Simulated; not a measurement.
# Simulated XPS, UPS and emission spectra of NdB3H12, part 3 of 4

Aim: the valence spectrum of NdB3H12 from He I to hard X-rays, and which orbitals make each feature. Spin–orbit coupling is left out of the bands unless a step names it.

DFT, LDA, plane-wave PAW, default files, scalar-relativistic (the session's first sound run).

So far. Step 2 (Self-consistent run, DOS and bands): The DOS rests on a finite mesh, so a small value at the Fermi level is uncertain. At the Fermi level the DOS is 1.23 states/eV a cell, a small value.

In doubt: a part-filled 4f shell, where there is one, can sit in one of many states, so energies may not be the lowest and differences between runs may mislead; derivatives with an open 4f shell can jump between states, which bears on forces and vibrations; warnings of the run leave room for a lower electronic state (step 4), so energies may not be the lowest and differences between runs may mislead.

### Step 3. With a Hubbard U

This step: DFT, LDA+U, plane-wave PAW, default files, scalar-relativistic.

Semilocal functionals spread d and f electrons too much; a Hubbard U localises them.

The input, input.yaml:

```yaml
crystal:
  lattice:
    - [0.0, 5.69515, 5.69515]
    - [5.69515, 0.0, 5.69515]
    - [5.69515, 5.69515, 0.0]
  atoms:
    - { symbol: Nd, position: [0.0, 0.0, 0.0], spin: 3.0 }
    - { symbol: Nd, position: [0.5, 0.5, 0.5], spin: 3.0 }
    - { symbol: B, position: [0.75, 0.25, 0.75] }
    - { symbol: B, position: [0.25, 0.75, 0.25] }
    - { symbol: B, position: [0.75, 0.25, 0.25] }
    - { symbol: B, position: [0.25, 0.75, 0.75] }
    - { symbol: B, position: [0.25, 0.25, 0.75] }
    - { symbol: B, position: [0.75, 0.75, 0.25] }
    - { symbol: H, position: [0.5953, 0.4047, 0.7815] }
    - { symbol: H, position: [0.0953, 0.7185, 0.2815] }
    - { symbol: H, position: [0.7815, 0.2185, 0.5953] }
    - { symbol: H, position: [0.2815, 0.9047, 0.0953] }
    - { symbol: H, position: [0.2185, 0.7815, 0.4047] }
    - { symbol: H, position: [0.9047, 0.2815, 0.7185] }
    - { symbol: H, position: [0.4047, 0.5953, 0.2185] }
    - { symbol: H, position: [0.7185, 0.0953, 0.9047] }
    - { symbol: H, position: [0.7185, 0.2815, 0.0953] }
    - { symbol: H, position: [0.2185, 0.5953, 0.7815] }
    - { symbol: H, position: [0.9047, 0.0953, 0.2815] }
    - { symbol: H, position: [0.4047, 0.7815, 0.5953] }
    - { symbol: H, position: [0.0953, 0.9047, 0.7185] }
    - { symbol: H, position: [0.7815, 0.4047, 0.2185] }
    - { symbol: H, position: [0.2815, 0.7185, 0.9047] }
    - { symbol: H, position: [0.5953, 0.2185, 0.4047] }
    - { symbol: H, position: [0.2815, 0.0953, 0.7185] }
    - { symbol: H, position: [0.5953, 0.7815, 0.2185] }
    - { symbol: H, position: [0.0953, 0.2815, 0.9047] }
    - { symbol: H, position: [0.7815, 0.5953, 0.4047] }
    - { symbol: H, position: [0.9047, 0.7185, 0.0953] }
    - { symbol: H, position: [0.4047, 0.2185, 0.7815] }
    - { symbol: H, position: [0.7185, 0.9047, 0.2815] }
    - { symbol: H, position: [0.2185, 0.4047, 0.5953] }
magnetization:
  spin_polarized: true
kpoints:
  mp_grid: { grid: [4, 4, 4] }
  band_path:
    path:
      - [[0.0, 0.0, 0.0], [0.5, 0.0, 0.5], [0.625, 0.25, 0.625]]
      - [[0.375, 0.375, 0.75], [0.0, 0.0, 0.0], [0.5, 0.5, 0.5], [0.5, 0.25, 0.75], [0.5, 0.0, 0.5]]
    npoints: 10
scf:
  occupations: { method: fermi_dirac, width: 0.05 }
  n_extra_bands: 40
hamiltonian:
  xc: lda
  pseudopotentials: { kind: paw }
  hubbard: [{ species: Nd, l: f, u_eff: 6 }]
output:
  forces: true
  stress: true
  dos:
    projected:
      site_lists:
        Nd1: [0, 1]
        B3: [2, 3, 4, 5, 6, 7]
        H9: [8, 9, 10, 11, 12, 13, 14, 15, 16, 17, 18, 19, 20, 21, 22, 23, 24, 25, 26, 27, 28, 29, 30, 31]
    de: 0.05
    e_range: [-30, 12]
    nscf_kmesh: { grid: [8, 8, 8] }
  fatbands: true
```

The run is started by

```console
dft run input.yaml --threads 4 --pin off --max-ram 8192MiB --backend cpu --events-out ev --progress --plain --runs-dir out
```

Numbers of over 12 decimals in the logs are rounded to 6 here.

The log of the run:

```text
[...]
B: projections on atomic orbitals take those of the free atom [He] 2s2 2p1, of charge +0.00 (hamiltonian.pseudopotentials.projection_atoms); the dataset's partial waves leave at most 3.0e-9 of an orbital's norm unspanned inside its sphere
H: projections on atomic orbitals take those of the free atom 1s1, of charge +0.00 (hamiltonian.pseudopotentials.projection_atoms); the dataset's partial waves leave at most 1.2e-11 of an orbital's norm unspanned inside its sphere
[...]
Crystal: 32 atoms, lattice volume = 369.441 Å³
Basis set: ecut = 420 eV, 7239 PW (Γ)
Bands: 82, of which v1, the nominal top of the filled ones, is band 35 counted from 1 (34 counted from 0)
Symmetry: 48 space group operations
[...]
k-points: 8 of 64
[...]
SCF iter   1: F=—  HF=-15576.651773 eV  |F-HF|=—  |Δ(HF+E_count)|=         —  Δρ=4.41e-2 (↑4.18e-2 ↓4.41e-2)  dr2=2.93e1  dr2_m=1.40e0  M=6.000 μB ∫|m|=6.061 μB  β_m=0.30  ethr=3.10e-3  ⟨swp⟩=5.8  Hψ=6038  notcnv=0  defer=99
[...]
SCF iter   7: F=—  HF=-15566.345539 eV  |F-HF|=—  |Δ(HF+E_count)|=   9.48e-4  Δρ=4.80e-5 (↑4.80e-5 ↓3.23e-5)  dr2=2.89e-5  dr2_m=4.62e-7  M=6.000 μB ∫|m|=6.222 μB  β_m=0.91  ethr=1.69e-7  ⟨swp⟩=2.0  Hψ=1943  notcnv=0
Bands: 75, of which v1, the nominal top of the filled ones, is band 35 counted from 1 (34 counted from 0)
[...]
SCF iter   1: F=—  HF=-15566.536851 eV  |F-HF|=—  |Δ(HF+E_count)|=         —  Δρ=1.37e-2 (↑1.37e-2 ↓1.14e-4)  dr2=8.03e-2  dr2_m=1.59e-1  M=6.000 μB ∫|m|=6.287 μB  ethr=1.43e-6  ⟨swp⟩=8.9  Hψ=7520  notcnv=0  defer=282
iteration 1: the SCF starts in the orbital order of the open f shells that the search before it chose, by its bands or by converging an SCF in each of two, with that order's moments; the next order that was found lies 69 meV higher
[...]
SCF iter   2: F=—  HF=-15566.541396 eV  |F-HF|=—  |Δ(HF+E_count)|=   4.55e-3  Δρ=3.93e-4 (↑3.93e-4 ↓3.77e-4)  dr2=5.25e-3  dr2_m=3.67e-5  M=6.000 μB ∫|m|=6.282 μB  β_m=0.30  ethr=1.43e-6  ⟨swp⟩=4.9  Hψ=3632  notcnv=0
[...]
SCF iter   7: F=-15566.539726 eV  HF=-15566.539726 eV  |F-HF|=2.06e-8  |Δ(HF+E_count)|=   6.15e-8  Δρ=6.27e-7 (↑4.99e-7 ↓6.27e-7)  dr2=7.95e-9  dr2_m=3.10e-10  M=6.000 μB ∫|m|=6.286 μB  ethr=1.43e-10  ⟨swp⟩=3.4  Hψ=2713  notcnv=0
SCF 1 converged in 7 iterations: F = -15566.539726 eV  dr2 = 7.95e-9
[...]
NSCF: frozen V_eff on 62 k-points
[...]
SCF converged after 14 iterations (7 of them in the search for the orbital order of the open f shells)
Magnetization: 6.0000 μB (38.0000 up, 32.0000 down)
Absolute magnetization: 6.2864 μB (∫|ρ↑−ρ↓|, with the PAW one-centre terms)
[...]
Per-site moments (μB) at R_I (Å): [(2.885262, 0.987380), (2.885262, 0.987380), (-0.00320448, 0.524513), (-0.00320448, 0.524513), (-0.00320448, 0.524513), (-0.00320448, 0.524513), (-0.00320448, 0.524513), (-0.00320448, 0.524513), (-0.00193479, 0.524513), (-0.00193479, 0.524513), (-0.00193479, 0.524513), (-0.00193479, 0.524513), (-0.00193479, 0.524513), (-0.00193479, 0.524513), (-0.00193479, 0.524513), (-0.00193479, 0. [...]
Free energy (F): -15566.539726 eV
[...]
Internal energy: -15566.539726 eV  (E = F + TS)
E sigma→0 (E₀):  -15566.539726 eV
Fermi energy:    -0.159569 eV
[...]
--- Forces (eV/Å), atoms counted from 1 ---
  atom   1  Nd     0.00000000     0.00000000     0.00000000
  atom   2  Nd     0.00000000    -0.00000000     0.00000000
  atom   3  B     -0.00000000    -0.00000000     0.00000000
  atom   4  B      0.00000000    -0.00000000     0.00000000
  atom   5  B      0.00000000    -0.00000000    -0.00000000
  atom   6  B     -0.00000000    -0.00000000    -0.00000000
  atom   7  B     -0.00000000     0.00000000     0.00000000
  atom   8  B     -0.00000000    -0.00000000     0.00000000
  atom   9  H     -0.52278432     0.26674073    -0.00000000
  atom  10  H     -0.00000000     0.26674073     0.52278432
  atom  11  H      0.52278432     0.26674073     0.00000000
  atom  12  H     -0.00000000     0.26674073    -0.52278432
  atom  13  H     -0.52278432    -0.26674073     0.00000000
  atom  14  H      0.00000000    -0.26674073    -0.52278432
  atom  15  H      0.52278432    -0.26674073    -0.00000000
  atom  16  H      0.00000000    -0.26674073     0.52278432
  atom  17  H      0.26674073     0.52278432    -0.00000000
  atom  18  H      0.26674073     0.00000000     0.52278432
  atom  19  H      0.26674073    -0.52278432    -0.00000000
  atom  20  H      0.26674073     0.00000000    -0.52278432
  atom  21  H     -0.26674073     0.52278432    -0.00000000
  atom  22  H     -0.26674073    -0.00000000    -0.52278432
  atom  23  H     -0.26674073    -0.52278432    -0.00000000
  atom  24  H     -0.26674073    -0.00000000     0.52278432
  atom  25  H      0.52278432     0.00000000     0.26674073
  atom  26  H     -0.00000000     0.52278432     0.26674073
  atom  27  H     -0.52278432    -0.00000000     0.26674073
  atom  28  H      0.00000000    -0.52278432     0.26674073
  atom  29  H      0.52278432     0.00000000    -0.26674073
  atom  30  H      0.00000000    -0.52278432    -0.26674073
  atom  31  H     -0.52278432    -0.00000000    -0.26674073
  atom  32  H     -0.00000000     0.52278432    -0.26674073
  max |Σ_I F_I| component: 9.99e-16 eV/Å
--- Stress (GPa, compression-positive) ---
       -4.517398       0.000000      -0.000000
       -0.000000      -4.517398      -0.000000
       -0.000000      -0.000000      -4.517398
  P = ⅓ Tr σ = -4.5174 GPa (-45.174 kbar)
--- Band table (eV; the first three rows and the last of 16) ---
  k-point 0 ↑: bands = [... 31 lower, -2.5052, -2.1897, -2.1897, -2.1897, -1.8388, -1.8388, -1.8388, 1.6654, ... 36 higher]
  k-point 1 ↑: bands = [... 31 lower, -2.4428, -2.3621, -2.1885, -2.1885, -2.0856, -2.0057, -2.0057, 1.6694, ... 36 higher]
  k-point 2 ↑: bands = [... 31 lower, -3.0409, -2.2879, -2.2879, -2.2200, -2.2200, -2.2200, -2.2200, 1.6836, ... 36 higher]
  k-point 7 ↓: bands = [... 31 lower, -2.1954, 3.0093, 3.0093, 3.2667, 3.2667, 3.2758, 3.2758, 3.3112, ... 36 higher]
Occupation matrices written to <dir>
```

Wall time 58 s (4 threads of INTEL XEON PLATINUM 8581C at 2.10GHz (Emerald Rapids), shared host); peak memory 2.6 GiB; 3.6 min of CPU time.

Numbers from this step:

| Quantity | Value |
| --- | --- |
| free energy | -15566.5397 eV |
| Fermi energy | -0.1596 eV |
| magnetization | 6 μB |
| absolute magnetization | 6.286 μB |
| pressure | -4.517 GPa |
| gap on the k-mesh | 3.472 eV |
| zero of energy | valence-band maximum |
| share of occupied states in no projected shell | 0.0102 of the occupied states in the window |
| gap on the path | 3.472 eV |
| least direct gap on the path | 3.472 eV |
| valence top on path | 0 eV |

Electronic bands along the path, in eV, zero at the valence-band maximum; # counts the bands kept:

```tsv
point	up #27	up #28	up #29	up #30	down #21	down #22	down #23	down #24
Γ	-0.38	-0.03	-0.03	-0.03	-0.37	0.00	0.00	0.00
halfway	-0.46	-0.38	-0.15	-0.15	-0.48	-0.37	-0.13	-0.13
X	-0.72	-0.38	-0.21	-0.21	-0.66	-0.37	-0.20	-0.20
halfway	-0.70	-0.43	-0.25	-0.24	-0.64	-0.42	-0.24	-0.23
U	-0.62	-0.62	-0.33	-0.32	-0.60	-0.56	-0.33	-0.31
jump to K	-0.62	-0.62	-0.33	-0.32	-0.60	-0.56	-0.33	-0.31
halfway	-0.40	-0.39	-0.32	-0.19	-0.40	-0.39	-0.29	-0.17
Γ	-0.38	-0.03	-0.03	-0.03	-0.37	0.00	0.00	0.00
halfway	-0.38	-0.28	-0.20	-0.20	-0.39	-0.27	-0.17	-0.17
L	-0.41	-0.41	-0.41	-0.41	-0.41	-0.41	-0.41	-0.41
halfway	-0.48	-0.48	-0.41	-0.41	-0.49	-0.49	-0.41	-0.41
W	-0.59	-0.59	-0.40	-0.40	-0.57	-0.57	-0.39	-0.39
halfway	-0.67	-0.46	-0.35	-0.24	-0.61	-0.44	-0.34	-0.23
X	-0.72	-0.38	-0.21	-0.21	-0.66	-0.37	-0.20	-0.20
```

Of the projections kept (Nd s, Nd d, Nd f, B s, B p, H s, not projected), the largest for each band there; the rest of the weight can lie on other orbitals:

```tsv
point	up #27	up #28	up #29	up #30	down #21	down #22	down #23	down #24
Γ	H s 0.49	H s 0.47	H s 0.47	H s 0.47	H s 0.49	H s 0.48	H s 0.48	H s 0.48
X	B p 0.48	H s 0.49	H s 0.48	H s 0.48	B p 0.48	H s 0.49	H s 0.48	H s 0.48
U	H s 0.45	B p 0.47	H s 0.49	H s 0.47	H s 0.46	B p 0.47	H s 0.50	H s 0.48
K	H s 0.45	B p 0.47	H s 0.49	H s 0.47	H s 0.46	B p 0.47	H s 0.50	H s 0.48
Γ	H s 0.49	H s 0.47	H s 0.47	H s 0.47	H s 0.49	H s 0.48	H s 0.48	H s 0.48
L	H s 0.48	H s 0.48	H s 0.48	H s 0.48	H s 0.48	H s 0.48	H s 0.48	H s 0.48
```

Maxima picked by a test of local sharpness, so broad peaks and shoulders can be missing; peaks within 0.45 eV of a curve's cut are left out. Valence peaks, by row:

```tsv
photon energy (eV)	binding energy (eV)	height (% of the maximum within 13 eV)	main shell	its share (%)
21.2	6.508	16.12	H 1s	68.67
21.2	6.258	16.16	H 1s	65.7
21.2	5.658	88.53	H 1s	62.65
21.2	2.808	23.82	Nd 4f	81.04
21.2	1.508	100	H 1s	42.94
21.2	0.4584	90.07	H 1s	51.85
40.8	17.01	74.41	Nd 5p	98.06
40.8	16.01	75.36	Nd 5p	97.67
40.8	6.508	8.637	B 2s	50.32
40.8	6.258	8.629	B 2s	49.73
40.8	5.658	48.11	B 2s	51.58
40.8	2.808	100	Nd 4f	98.19
40.8	1.508	39.32	B 2p	46.71
40.8	0.4584	36.6	B 2p	46.67
1487	17.01	113.5	Nd 5p	99.94
1487	16.01	114.5	Nd 5p	99.94
1487	5.708	9.632	B 2s	47.3
1487	2.808	100	Nd 4f	99.8
1487	1.508	6.016	Nd 5d	81.35
5950	17.01	1645	Nd 5p	99.99
5950	16.01	1659	Nd 5p	99.98
5950	6.508	9.747	Nd 6s	45.43
5950	6.308	9.15	Nd 6s	36.29
5950	5.708	41.69	Nd 5d	52.36
5950	2.808	100	Nd 4f	98.54
5950	2.058	18.93	Nd 5d	74.56
5950	1.908	18.35	Nd 5d	78.93
5950	1.508	28.23	Nd 5d	88.41
5950	0.4584	12.31	Nd 5d	73.64
8048	17.01	2996	Nd 5p	99.99
8048	16.01	3023	Nd 5p	99.99
8048	6.508	16.88	Nd 6s	54.32
8048	6.308	15.28	Nd 6s	45
8048	5.708	59.63	Nd 5d	50.7
8048	2.808	100	Nd 4f	97.61
8048	2.058	27.85	Nd 5d	70.18
8048	1.508	39.79	Nd 5d	86.86
8048	0.4584	16.69	Nd 5d	75.2
```

Spectra as before, but with a recipe of its own (widths, and in some runs the light), which changes peak heights and what is resolved: Gaussian 0.1 eV, Lorentzian 0.1 eV plus 0 times the binding energy, unpolarised light, analyser at 54.7°, Fermi edge at 20 K; some photon energies differ too.

### Step 4. Antiparallel moments

This step: DFT, LDA, plane-wave PAW, default files, scalar-relativistic.

The spectrum can hang on the magnetic order, so an antiparallel start is tried.

Edit input.yaml of step 3 so:

```diff
@@ -7,3 +7,3 @@
     - { symbol: Nd, position: [0.0, 0.0, 0.0], spin: 3.0 }
-    - { symbol: Nd, position: [0.5, 0.5, 0.5], spin: 3.0 }
+    - { symbol: Nd, position: [0.5, 0.5, 0.5], spin: -3.0 }
     - { symbol: B, position: [0.75, 0.25, 0.75] }
@@ -53,3 +53,2 @@
   pseudopotentials: { kind: paw }
-  hubbard: [{ species: Nd, l: f, u_eff: 6 }]
 output:
```

The log of the run:

```text
Warning: where an SCF of this run starts from atoms to list the orders of its open shells, Nd (site 0, from 0) starts with 3.13 μB on its 4f shell, in the place of the 3.00 μB that the deck gives it: an open f shell starts with all that it can hold by Hund's first rule. To start from spheres of the given moment, type scf.initial_density.shell_occupations: []
[...]
Crystal: 32 atoms, lattice volume = 369.441 Å³
Basis set: ecut = 420 eV, 7239 PW (Γ)
Bands: 75, of which v1, the nominal top of the filled ones, is band 35 counted from 1 (34 counted from 0)
Symmetry: 24 space group operations
[...]
k-points: 8 of 64
[...]
Starting moments: Σ|m| = 6 μB on 2 of 32 sites
Starting magnetic order: altermagnet, i-wave, bulk spin-momentum locking; spin-degenerate planes through Γ normal to [0 0 1], [0 1 -1], [0 1 0], [1 -1 0], [1 0 -1], [1 0 0] of the run's lattice
[...]
SCF iter   1: F=—  HF=-15577.533913 eV  |F-HF|=—  |Δ(HF+E_count)|=         —  Δρ=4.25e-2 (↑4.25e-2 ↓4.25e-2)  dr2=2.76e1  dr2_m=1.46e0  M=-0.000 μB ∫|m|=6.180 μB  β_m=0.30  ethr=3.10e-3  ⟨swp⟩=5.0  Hψ=4767  notcnv=0  defer=387
[...]
SCF iter  17: F=-15568.100279 eV  HF=-15568.100279 eV  |F-HF|=2.49e-8  |Δ(HF+E_count)|=   2.86e-9  Δρ=1.49e-6 (↑1.46e-6 ↓1.49e-6)  dr2=2.41e-8  dr2_m=3.62e-9  M=-0.000 μB ∫|m|=6.466 μB  ethr=5.93e-12  ⟨swp⟩=14.4  Hψ=8482  notcnv=0
SCF 1 converged in 17 iterations: F = -15568.100279 eV  dr2 = 2.41e-8
[...]
WARN: an SCF from ferromagnetic starting moments (-3.00, -3.00, 0.00, 0.00, 0.00, 0.00, 0.00, 0.00, 0.00, 0.00, 0.00, 0.00, 0.00, 0.00, 0.00, 0.00, 0.00, 0.00, 0.00, 0.00, 0.00, 0.00, 0.00, 0.00, 0.00, 0.00, 0.00, 0.00, 0.00, 0.00, 0.00, 0.00 Bohr magnetons, atom by atom) was not made, by what the run has read of turns of its moments that order reads lower: the deck asks for what bars it, or types moments that do (ma [...]
[...]
SCF converged after 17 iterations
Magnetization: -0.0001 μB (35.0000 up, 35.0000 down)
Absolute magnetization: 6.4667 μB (∫|ρ↑−ρ↓|, with the PAW one-centre terms)
[...]
Per-site moments (μB) at R_I (Å): [(2.928324, 0.987380), (-2.928387, 0.987380), (1.190403124313942e-8, 0.524513), (1.1904031239485703e-8, 0.524513), (1.190403124546758e-8, 0.524513), (1.1904031258454821e-8, 0.524513), (1.1904031266597828e-8, 0.524513), (1.1904031242835156e-8, 0.524513), (0.00342289, 0.524513), (-0.00342286, 0.524513), (0.00342289, 0.524513), (-0.00342286, 0.524513), (0.00342289, 0.524513), (-0.003422 [...]
Free energy (F): -15568.100279 eV
[...]
Internal energy: -15568.030351 eV  (E = F + TS)
E sigma→0 (E₀):  -15568.065315 eV
Entropy (-TS):   -0.069927 eV (-2.185 meV/atom)
Fermi energy:    -0.177578 eV
[...]
--- Forces (eV/Å), atoms counted from 1 ---
  atom   1  Nd    -0.00000000    -0.00000000    -0.00000000
  atom   2  Nd     0.00000000    -0.00000000     0.00000000
  atom   3  B     -0.00000000    -0.00000418     0.00000000
  atom   4  B      0.00000000     0.00000418     0.00000000
  atom   5  B      0.00000418    -0.00000000     0.00000000
  atom   6  B     -0.00000418     0.00000000     0.00000000
  atom   7  B      0.00000000     0.00000000     0.00000418
  atom   8  B      0.00000000     0.00000000    -0.00000418
  atom   9  H     -0.52356518     0.19724025     0.00000000
  atom  10  H     -0.00000000     0.19724471     0.52356431
  atom  11  H      0.52356518     0.19724025     0.00000000
  atom  12  H     -0.00000000     0.19724471    -0.52356431
  atom  13  H     -0.52356518    -0.19724025     0.00000000
  atom  14  H      0.00000000    -0.19724471    -0.52356431
  atom  15  H      0.52356518    -0.19724025     0.00000000
  atom  16  H      0.00000000    -0.19724471     0.52356431
  atom  17  H      0.19724471     0.52356431    -0.00000000
  atom  18  H      0.19724025     0.00000000     0.52356518
  atom  19  H      0.19724471    -0.52356431    -0.00000000
  atom  20  H      0.19724025     0.00000000    -0.52356518
  atom  21  H     -0.19724471     0.52356431     0.00000000
  atom  22  H     -0.19724025    -0.00000000    -0.52356518
  atom  23  H     -0.19724471    -0.52356431    -0.00000000
  atom  24  H     -0.19724025     0.00000000     0.52356518
  atom  25  H      0.52356431     0.00000000     0.19724471
  atom  26  H     -0.00000000     0.52356518     0.19724025
  atom  27  H     -0.52356431    -0.00000000     0.19724471
  atom  28  H      0.00000000    -0.52356518     0.19724025
  atom  29  H      0.52356431     0.00000000    -0.19724471
  atom  30  H      0.00000000    -0.52356518    -0.19724025
  atom  31  H     -0.52356431    -0.00000000    -0.19724471
  atom  32  H     -0.00000000     0.52356518    -0.19724025
  max |Σ_I F_I| component: 2.50e-16 eV/Å
--- Stress (GPa, compression-positive) ---
       -4.810360      -0.000000       0.000000
       -0.000000      -4.810360       0.000000
        0.000000       0.000000      -4.810360
  P = ⅓ Tr σ = -4.8104 GPa (-48.104 kbar)
--- Band table (eV; the first three rows and the last of 16) ---
  k-point 0 ↑: bands = [... 31 lower, -1.9801, -0.3519, -0.3519, -0.3519, -0.0598, 0.2353, 0.2353, 0.2353, ... 36 higher]
  k-point 1 ↑: bands = [... 31 lower, -2.1248, -0.3573, -0.3573, -0.3491, -0.0594, 0.2098, 0.2199, 0.2199, ... 36 higher]
  k-point 2 ↑: bands = [... 31 lower, -2.3099, -0.3618, -0.3618, -0.3462, -0.0591, 0.1905, 0.2063, 0.2063, ... 36 higher]
  k-point 7 ↓: bands = [... 31 lower, -2.2983, -0.3556, -0.3509, -0.3481, -0.0589, 0.1755, 0.1936, 0.2079, ... 36 higher]
```

Wall time 55 s (4 threads); peak memory 2 GiB.

Numbers from this step:

- free energy: -15568.1003 eV
- energy at zero smearing: -15568.0653 eV
- smearing term TS: 0.06993 eV
- Fermi energy: -0.1776 eV
- absolute magnetization: 6.467 μB
- symmetry operations: 24
- pressure: -4.810 GPa
- gap on the k-mesh: 0.2864 eV
- share of occupied states in no projected shell: 0.0099 of the occupied states in the window
- gap on the path: 0.2864 eV
- least direct gap on the path: 0.2871 eV

The electronic bands at the labelled points (eV, zero at the valence-band maximum; # counts the bands kept):

```tsv
point	up #25	up #26	up #27	up #28	down #25	down #26	down #27	down #28
Γ	-0.01	-0.01	-0.01	0.29	-0.01	-0.01	-0.01	0.29
halfway	-0.01	0.00	0.00	0.29	-0.01	0.00	0.00	0.29
X	0.00	0.00	0.00	0.29	0.00	0.00	0.00	0.29
halfway	-0.01	0.00	0.00	0.29	-0.01	0.00	0.00	0.29
U	-0.01	0.00	0.00	0.29	-0.01	0.00	0.00	0.29
jump to K	-0.01	0.00	0.00	0.29	-0.01	0.00	0.00	0.29
halfway	-0.01	-0.01	0.00	0.29	-0.01	-0.01	0.00	0.29
Γ	-0.01	-0.01	-0.01	0.29	-0.01	-0.01	-0.01	0.29
halfway	-0.01	-0.01	0.00	0.29	-0.01	-0.01	0.00	0.29
L	-0.02	-0.02	0.00	0.29	-0.02	-0.02	0.00	0.29
halfway	-0.01	-0.01	0.00	0.29	-0.01	-0.01	0.00	0.29
W	-0.01	-0.01	0.00	0.29	-0.01	-0.01	0.00	0.29
halfway	-0.01	-0.01	0.00	0.29	0.00	0.00	0.00	0.29
X	0.00	0.00	0.00	0.29	0.00	0.00	0.00	0.29
```

Of the projections kept (Nd s, Nd d, Nd f, B s, B p, H s, not projected), the largest for each band there; the rest of the weight can lie on other orbitals:

```tsv
point	up #25	up #26	up #27	up #28	down #25	down #26	down #27	down #28
Γ	Nd f 0.98	Nd f 0.98	Nd f 0.98	Nd f 0.99	Nd f 0.98	Nd f 0.98	Nd f 0.98	Nd f 0.99
X	Nd f 0.98	Nd f 0.98	Nd f 0.98	Nd f 0.99	Nd f 0.98	Nd f 0.98	Nd f 0.98	Nd f 0.99
U	Nd f 0.98	Nd f 0.98	Nd f 0.98	Nd f 0.99	Nd f 0.98	Nd f 0.98	Nd f 0.98	Nd f 0.99
K	Nd f 0.98	Nd f 0.98	Nd f 0.98	Nd f 0.99	Nd f 0.98	Nd f 0.98	Nd f 0.98	Nd f 0.99
Γ	Nd f 0.98	Nd f 0.98	Nd f 0.98	Nd f 0.99	Nd f 0.98	Nd f 0.98	Nd f 0.98	Nd f 0.99
L	Nd f 0.98	Nd f 0.98	Nd f 0.98	Nd f 0.99	Nd f 0.98	Nd f 0.98	Nd f 0.98	Nd f 0.99
```

(Continued in part 4 of 4.)

[Logs are printed without paths, hosts, clocks, repeated set-up lines and the standing remarks that a program may print on its own settings, such as how far it seeks lower states.]

[Hosts, paths, dates, database ids (printed as entryN), source tags and the programs' standing remarks are cut or masked in the printed files.]

[Maps of the electrostatic potential energy from the program leave out the sawtooth potential of an applied field or a dipole correction, so their vacuum need not be flat; work functions include it.]

[Peak lists hold at most the 14 tallest peaks of each spectrum; further lines can be left out.]
